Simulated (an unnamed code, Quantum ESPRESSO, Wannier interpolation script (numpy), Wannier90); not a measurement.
# SnAs: spin Hall conductivity from Wannier functions, part 2 of 2

Aim: the intrinsic spin Hall conductivity of SnAs and its change with filling.

Quantum ESPRESSO and Wannier90; PBE, plane waves, spinors with spin–orbit coupling; Wannier interpolation.

So far. Step 2 (The state with spin–orbit coupling): The run, held to time reversal, converged; its Fermi energy lies at 11.49 eV on this program's zero.

The database entry behind the starting cell differs from later determinations by our own check (an axis about 0.7 % short against later determinations), so it need not match the best structure at ambient conditions.

## 7. Check of the interpolation

Level of this step: PBE plane-wave DFT on spinors with spin-orbit coupling, PseudoDojo norm-conserving fully relativistic potentials; Wannier interpolation (Wannier90).

Before any sum the model is held against the path.

Input file w.win:

```
(the same file with)
geninterp = true
```

On the command line:

```sh
OMP_NUM_THREADS=1 postw90.x w > geninterp.out
```

The program printed:

```text
[excerpt: banners, tables of k-points and intermediate centres left out]
                                    SYSTEM
                                    ------
                              Lattice Vectors (Ang)
                    a_1     0.000000   2.840500   2.840500
                    a_2     2.840500   0.000000   2.840500
                    a_3     2.840500   2.840500   0.000000
                   Unit Cell Volume:      45.83681  (Ang^3)
                        Reciprocal-Space Vectors (Ang^-1)
                    b_1    -1.106000   1.106000   1.106000
                    b_2     1.106000  -1.106000   1.106000
                    b_3     1.106000   1.106000  -1.106000
 *----------------------------------------------------------------------------*
 |   Site       Fractional Coordinate          Cartesian Coordinate (Ang)     |
 +----------------------------------------------------------------------------+
 | sn   1   0.00000   0.00000   0.00000   |    0.00000   0.00000   0.00000    |
 | as   1   0.50000   0.50000   0.50000   |    2.84050   2.84050   2.84050    |
 *----------------------------------------------------------------------------*
 *-------------------------------- POSTW90 -----------------------------------*
 |  Number of Wannier Functions               :                16             |
 |  Number of electrons per state             :                 1             |
 |  Scissor shift applied to conduction bands :             0.000             |
 |  Number of valence bands                   :       not defined             |
 |  Fermi energy (eV)                         :             0.000             |
 |  Output verbosity (1=low, 5=high)          :                 1             |
 |  Timing Level (1=low, 5=high)              :                 1             |
[... cut ...]
 |  Global interpolation k-points defined     :                 F             |
 *----------------------------------------------------------------------------*
 *----------------------------------------------------------------------------*
 *------------------------Generic Band Interpolation--------------------------*
 |  Compute Properties at given k-points      :                 T             |
 |  Calculate band gradients                  :                 F             |
 |  Write data into a single file             :                 T             |
 *----------------------------------------------------------------------------*
 *---------------------------------- K-MESH ----------------------------------*
 +----------------------------------------------------------------------------+
 |                    Distance to Nearest-Neighbour Shells                    |
 |                    ------------------------------------                    |
 |          Shell             Distance (Ang^-1)          Multiplicity         |
 |          -----             -----------------          ------------         |
 +----------------------------------------------------------------------------+
 | The b-vectors are chosen automatically                                     |
 | The following shells are used:                       1                     |
 +----------------------------------------------------------------------------+
 |                        Shell   # Nearest-Neighbours                        |
 |                        -----   --------------------                        |
 |                          1               8                                 |
 +----------------------------------------------------------------------------+
 | Completeness relation is fully satisfied [Eq. (B1), PRB 56, 12847 (1997)]  |
 +----------------------------------------------------------------------------+
 |                  b_k Vectors (Ang^-1) and Weights (Ang^2)                  |
 |                  ----------------------------------------                  |
 |            No.         b_k(x)      b_k(y)      b_k(z)        w_b           |
 |            ---        --------------------------------     --------        |
 +----------------------------------------------------------------------------+
 |                           b_k Directions (Ang^-1)                          |
 |                           -----------------------                          |
 |            No.           x           y           z                         |
 |            ---        --------------------------------                     |
 +----------------------------------------------------------------------------+
 Reading restart information from file w.chk :
 written on   at 20:05:18 ... done
 *---------------------------------------------------------------------------*
 |                      Generic Band Interpolation routines                  |
 *---------------------------------------------------------------------------*
 |                                All done.                                  |
 *---------------------------------------------------------------------------*
 *===========================================================================*
 *===========================================================================*
 All done: postw90 exiting
```

Wannier model against the run's bands. Electronic bands along the path, in eV, zero at the Fermi level; # counts the bands kept:

| point | #5 | #6 | #7 | #8 | #9 | #10 | #11 | #12 |
| --- | --- | --- | --- | --- | --- | --- | --- | --- |
| Γ | -0.69 | -0.69 | -0.69 | -0.69 | 5.37 | 5.37 | 6.15 | 6.15 |
| halfway | -2.03 | -2.03 | -0.77 | -0.77 | 4.50 | 4.50 | 6.20 | 6.20 |
| X | -3.25 | -3.25 | -2.98 | -2.98 | 2.98 | 2.98 | 7.71 | 7.71 |
| halfway | -2.92 | -2.88 | -2.35 | -2.32 | 3.77 | 3.89 | 6.85 | 6.92 |
| U | -2.32 | -2.24 | -1.35 | -1.29 | 5.01 | 5.07 | 5.63 | 5.72 |
| halfway | -4.08 | -3.98 | 0.99 | 1.07 | 2.16 | 2.26 | 6.48 | 6.59 |
| K | -2.38 | -2.29 | -1.47 | -1.38 | 5.07 | 5.19 | 5.68 | 5.73 |
| halfway | -0.14 | -0.12 | 1.84 | 1.86 | 2.27 | 2.29 | 2.52 | 2.54 |
| Γ | -0.69 | -0.69 | -0.69 | -0.69 | 5.37 | 5.37 | 6.15 | 6.15 |
| halfway | -0.60 | -0.60 | 1.01 | 1.01 | 3.08 | 3.08 | 3.51 | 3.51 |
| L | -0.28 | -0.28 | 1.09 | 1.09 | 1.57 | 1.57 | 1.86 | 1.86 |

The same for DFT:

| point | #5 | #6 | #7 | #8 | #9 | #10 | #11 | #12 |
| --- | --- | --- | --- | --- | --- | --- | --- | --- |
| Γ | -0.69 | -0.69 | -0.69 | -0.69 | 5.37 | 5.37 | 6.15 | 6.15 |
| X | -3.25 | -3.25 | -2.98 | -2.98 | 2.98 | 2.98 | 7.71 | 7.71 |
| U | -2.48 | -2.48 | -1.52 | -1.52 | 4.86 | 4.86 | 5.40 | 5.40 |
| K | -2.48 | -2.48 | -1.52 | -1.52 | 4.86 | 4.86 | 5.40 | 5.40 |
| Γ | -0.69 | -0.69 | -0.69 | -0.69 | 5.37 | 5.37 | 6.15 | 6.15 |
| L | -0.28 | -0.28 | 1.09 | 1.09 | 1.57 | 1.57 | 1.86 | 1.86 |

Read from the output:

```yaml
miss_along_the_path_near_the_fermi_energy_r_m_s: 0.0486 eV
miss_along_the_path_near_the_fermi_energy_largest: 0.2225 eV
```

## 8. Berry-phase sums

Now the model is summed over the zone. Several meshes show the convergence; the finer ones use the symmetry of the state to skip equivalent points.

A script takes Wannier90's subspace and gauge as they are, with no iterations of its own, and reads the exact spin matrices. Pairs of states closer than 0.02 eV are damped in the spin and orbital sums (the key broadening serves the optics alone). Meshes are rounded to multiples of the Wannier mesh, and the results are averaged over the point group, which imposes its zeros and equalities. 

Input file berry.in:

```
seed = w
model = wannier90
reduce_mesh = true
fermi_energy = 11.48757
temperature = 300
threads = 2
electrons = 9
meshes = 28 28 28  64 64 64  96 96 96
outer_window = -1.79 20.69
frozen_window = -1.79 14.19
broadening = 0.05
```

On the command line:

```sh
python berry.py berry.in
```

The program printed:

```text
Wannier interpolation of Berry-phase quantities

 bands 26, functions 16, k-points 64 (4 4 4), neighbours 8
 states in the outer window: 16 to 24; frozen: 10 to 14
 subspace: Omega_I = 26.1190 A^2 [...]; least singular value of the projections 3.43e-12; [...]; share on the trial orbitals 0.9877
 total spread 39.2457 A^2
   n      centre (A)                     spread (A^2)
   1   -0.0030    0.0008    0.0009     1.5594
   2    0.0010    0.0002    0.0025     1.5587
   3   -0.0002    0.0003   -0.0011     3.0528
   4    0.0001    0.0006   -0.0028     3.0527
   5    0.0033    0.0001    0.0002     3.0952
   6   -0.0011   -0.0002    0.0001     3.0675
[...]
sums are averaged over 96 operations of the point group (48 with time reversal)
 Fermi level of the model for 9 electrons at 300 K: 11.6804 eV (+193 meV from the typed one)
 model ready after 2 s

 anomalous Hall conductivity at the Fermi level (S/cm)
   mesh            T = 0: yz          zx          xy    |  T: yz          zx          xy       seconds   points summed
   28   28   28          0.0         0.0         0.0  |         0.0         0.0         0.0       7.0     21952
   64   64   64          0.0         0.0         0.0  |         0.0         0.0         0.0       3.1      9280
   96   96   96          0.0         0.0         0.0  |         0.0         0.0         0.0       9.6     26432
 mesh 28 28 28: spin Hall z:xy x:yz y:zx     106.7     106.7     106.7; orbital   -1274.2   -1274.2   -1274.2; Nernst   0.000   0.000   0.000
 mesh 64 64 64: spin Hall z:xy x:yz y:zx     103.7     103.7     103.7; orbital   -1275.2   -1275.2   -1275.2; Nernst   0.000   0.000   0.000
 mesh 96 96 96: spin Hall z:xy x:yz y:zx     107.4     107.4     107.4; orbital   -1275.2   -1275.2   -1275.2; Nernst   0.000   0.000   0.000
 largest part removed by the averaging on the shifted mesh 28 28 28 (noise of model and mesh): ahc 1, shc 20, ohc 44

 at the Fermi level, T = 300 K: states below 8.999, density of states 0.648 /eV a cell
[...]
plasma energies xx yy zz (eV):    8.940    8.940    8.940
[...]
spin Hall conductivity ((hbar/e) S/cm); rows current, columns field
   x         0.0        0.0        0.0
             0.0        0.0      107.4
             0.0     -107.4        0.0
   y         0.0        0.0     -107.4
             0.0        0.0        0.0
           107.4        0.0        0.0
   z         0.0      107.4        0.0
          -107.4        0.0        0.0
             0.0        0.0        0.0
 orbital (atom-centred) Hall conductivity ((hbar/e) S/cm); rows current, columns field
   x         0.0        0.0        0.0
             0.0        0.0    -1275.2
             0.0     1275.2        0.0
   y         0.0        0.0     1275.2
             0.0        0.0        0.0
         -1275.2        0.0        0.0
   z         0.0    -1275.2        0.0
          1275.2        0.0        0.0
             0.0        0.0        0.0
[...]
done after 22 s
```

Elapsed: 22 s, on 2 threads; peak memory 0.12 GiB; 42 s of CPU time.

Counting electrons on the dense mesh moves the Fermi energy by +193 meV from the typed one; the mesh and smearing of the self-consistent run and the miss of the model all enter. All sums of the script use the moved value.

The model follows the run's bands within 1.5 eV of the Fermi energy to 49 meV r.m.s. and 222 meV at worst, inside the 50 and 400 meV that were set as limits.

On the meshes from coarse to fine the spin Hall component z:xy at 300 K reads 107, 104 and 107 (hbar/e) S/cm. The last step changes it by about 3 %.

T = 300 K, mesh [96, 96, 96]. The spin Hall conductivity, z:xy = x:yz = y:zx by shift of the Fermi energy, zero at the neutral filling:

| shift of the Fermi energy (eV) | spin Hall conductivity, z:xy = x:yz = y:zx ((hbar/e) S/cm) |
| --- | --- |
| -1.50 | 205 |
| -1.40 | 207 |
| -1.30 | 218 |
| -1.20 | 199 |
| -1.10 | 152 |
| -1.00 | 108 |
| -0.90 | 60.2 |
| -0.80 | 70 |
| -0.65 | 95.1 |
| -0.55 | 94.6 |
| -0.45 | 109 |
| -0.35 | 115 |
| -0.25 | 113 |
| -0.15 | 110 |
| -0.05 | 108 |
| 0.00 | 107 |
| 0.05 | 105 |
| 0.15 | 106 |
| 0.25 | 105 |
| 0.35 | 106 |
| 0.45 | 111 |
| 0.55 | 122 |
| 0.65 | 151 |
| 0.80 | 281 |
| 0.90 | 398 |
| 1.00 | 556 |
| 1.10 | 722 |
| 1.20 | 876 |
| 1.30 | 983 |
| 1.40 | 997 |
| 1.50 | 1024 |

Lorentzian half width 0.05 eV; sound only where both levels lie in the frozen window. Interband conductivity, Re xx = Re yy = Re zz against photon energy:

| photon energy (eV) | interband conductivity, Re xx = Re yy = Re zz (S/cm) |
| --- | --- |
| 0.0000 | 180 |
| 0.2500 | 189 |
| 0.5000 | 231 |
| 0.7500 | 344 |
| 1.0000 | 951 |
| 1.2500 | 2950 |
| 1.5000 | 13462 |
| 1.7500 | 16422 |
| 2.0000 | 10316 |
| 2.2500 | 7772 |
| 2.5000 | 7309 |
| 2.7500 | 5975 |
| 3.0000 | 4840 |
| 3.2500 | 3716 |
| 3.5000 | 2908 |
| 3.7500 | 2451 |
| 4.0000 | 2112 |
| 4.2500 | 1804 |
| 4.5000 | 1507 |
| 4.7500 | 1341 |
| 5.0000 | 1175 |
| 5.2500 | 1051 |
| 5.5000 | 1026 |
| 5.7500 | 1108 |
| 6.0000 | 1208 |

## 9. Spin Hall conductivity by postw90

postw90 gives one component by its own formula, as a check of size and sign.

Input file w.win:

```
(the same file with)
berry = true
berry_task = shc
shc_method = qiao
berry_kmesh = 28 28 28
shc_alpha = 1
shc_beta = 2
shc_gamma = 3
kubo_adpt_smr = false
kubo_smr_fixed_en_width = 0.05
fermi_energy_min = 10.4876
fermi_energy_max = 12.4876
fermi_energy_step = 0.1
```

On the command line:

```sh
OMP_NUM_THREADS=1 mpirun -n 2 postw90.x w > shc.out
```

The program printed:

```text
[excerpt: banners, tables of k-points and intermediate centres left out]
                                    SYSTEM
                                    ------
                              Lattice Vectors (Ang)
                    a_1     0.000000   2.840500   2.840500
                    a_2     2.840500   0.000000   2.840500
                    a_3     2.840500   2.840500   0.000000
                   Unit Cell Volume:      45.83681  (Ang^3)
                        Reciprocal-Space Vectors (Ang^-1)
                    b_1    -1.106000   1.106000   1.106000
                    b_2     1.106000  -1.106000   1.106000
                    b_3     1.106000   1.106000  -1.106000
 *----------------------------------------------------------------------------*
 |   Site       Fractional Coordinate          Cartesian Coordinate (Ang)     |
 +----------------------------------------------------------------------------+
 | sn   1   0.00000   0.00000   0.00000   |    0.00000   0.00000   0.00000    |
 | as   1   0.50000   0.50000   0.50000   |    2.84050   2.84050   2.84050    |
 *----------------------------------------------------------------------------*
 *-------------------------------- POSTW90 -----------------------------------*
 |  Number of Wannier Functions               :                16             |
 |  Number of electrons per state             :                 1             |
 |  Scissor shift applied to conduction bands :             0.000             |
 |  Number of valence bands                   :       not defined             |
 |  Fermi energy     :      21 steps from   10.488 to   12.488 eV             |
 |  Output verbosity (1=low, 5=high)          :                 1             |
 |  Timing Level (1=low, 5=high)              :                 1             |
[... cut ...]
 +----------------------------------------------------------------------------+
 | Completeness relation is fully satisfied [Eq. (B1), PRB 56, 12847 (1997)]  |
 +----------------------------------------------------------------------------+
 |                  b_k Vectors (Ang^-1) and Weights (Ang^2)                  |
 |                  ----------------------------------------                  |
 |            No.         b_k(x)      b_k(y)      b_k(z)        w_b           |
 |            ---        --------------------------------     --------        |
 +----------------------------------------------------------------------------+
 |                           b_k Directions (Ang^-1)                          |
 |                           -----------------------                          |
 |            No.           x           y           z                         |
 |            ---        --------------------------------                     |
 +----------------------------------------------------------------------------+
 Reading restart information from file w.chk :
 written on   at 20:05:18 ... done
 Reading overlaps from w.mmn in get_AA_R
 Reading spin matrices from w.spn in get_SS_R : Created
 Reading spin matrices from w.spn in get_SHC_R : Created
 Reading overlaps from w.mmn in get_SHC_R
 Properties calculated in module  b e r r y
   * Spin Hall Conductivity
     Qiao's SHC (Phys.Rev.B 98.214402)
     Fermi energy scan
 Calculation started
   k-points       wall      diff
 Interpolation grid: 28 28 28
 Using fixed smearing
       fixed smearing width    0.050 eV
 Output data files related to Spin Hall conductivity:
   * w-shc-fermiscan.dat
 All done: postw90 exiting
```

Hardware: 2 MPI ranks.

T = 0 K, mesh [28, 28, 28]. Spin Hall conductivity, z:xy against shift of the Fermi energy, zero at the Fermi energy typed for the model:

| shift of the Fermi energy (eV) | spin Hall conductivity, z:xy ((hbar/e) S/cm) |
| --- | --- |
| -1.000 | 254 |
| -0.900 | 117 |
| -0.800 | 93 |
| -0.700 | 43.8 |
| -0.600 | 150 |
| -0.500 | 94.1 |
| -0.400 | 44.2 |
| -0.300 | 125 |
| -0.200 | 99.7 |
| -0.100 | 122 |
| 0.000 | 125 |
| 0.100 | 109 |
| 0.200 | 110 |
| 0.300 | 113 |
| 0.400 | 118 |
| 0.500 | 94.3 |
| 0.600 | 167 |
| 0.700 | 144 |
| 0.800 | 152 |
| 0.900 | 164 |
| 1.000 | 283 |

The scan is centred on the Fermi energy typed for the model. At zero temperature and on this coarse mesh it is a rough check: at zero shift it gives 125, and the dense sum at 300 K gave 107 for this component, at a Fermi energy moved by +193 meV. The two also damp close pairs of states differently (0.05 and 0.02 eV), which matters where spin–orbit splittings are that small.

## 10. Results

```
spin Hall conductivity z:xy (spin:current,field) at 300 K : 107 (hbar/e) S/cm
Wannier functions                                         : 16, miss along the path 49 meV r.m.s. near the Fermi energy
```

What this shows: The spin Hall conductivity z:xy is 107 (hbar/e) S/cm (in doubt, see below). In doubt: the spin Hall value (a trial orbital is missing at some k-point). Only the intrinsic part is computed; wherever there are carriers, scattering adds side-jump and skew parts of either sign.

[Logs and program files are shortened in this print: banners, set-up blocks, solver, clock and traceback lines can be left out without a mark of their own.]

[Logs are printed without paths, hosts, clocks, repeated set-up lines and the standing remarks that a program may print on its own settings, such as how far it seeks lower states.]

[Hosts, paths, dates, database ids (printed as entryN), source tags and the programs' standing remarks are cut or masked in the printed files.]

[Where a cell is said to come from a database of computed structures, the database is the Materials Project.]

[Lattice constants of own cells that a recipe calls measured were typed without a cited source.]

[This study's Quantum ESPRESSO runs used version 7.5.]
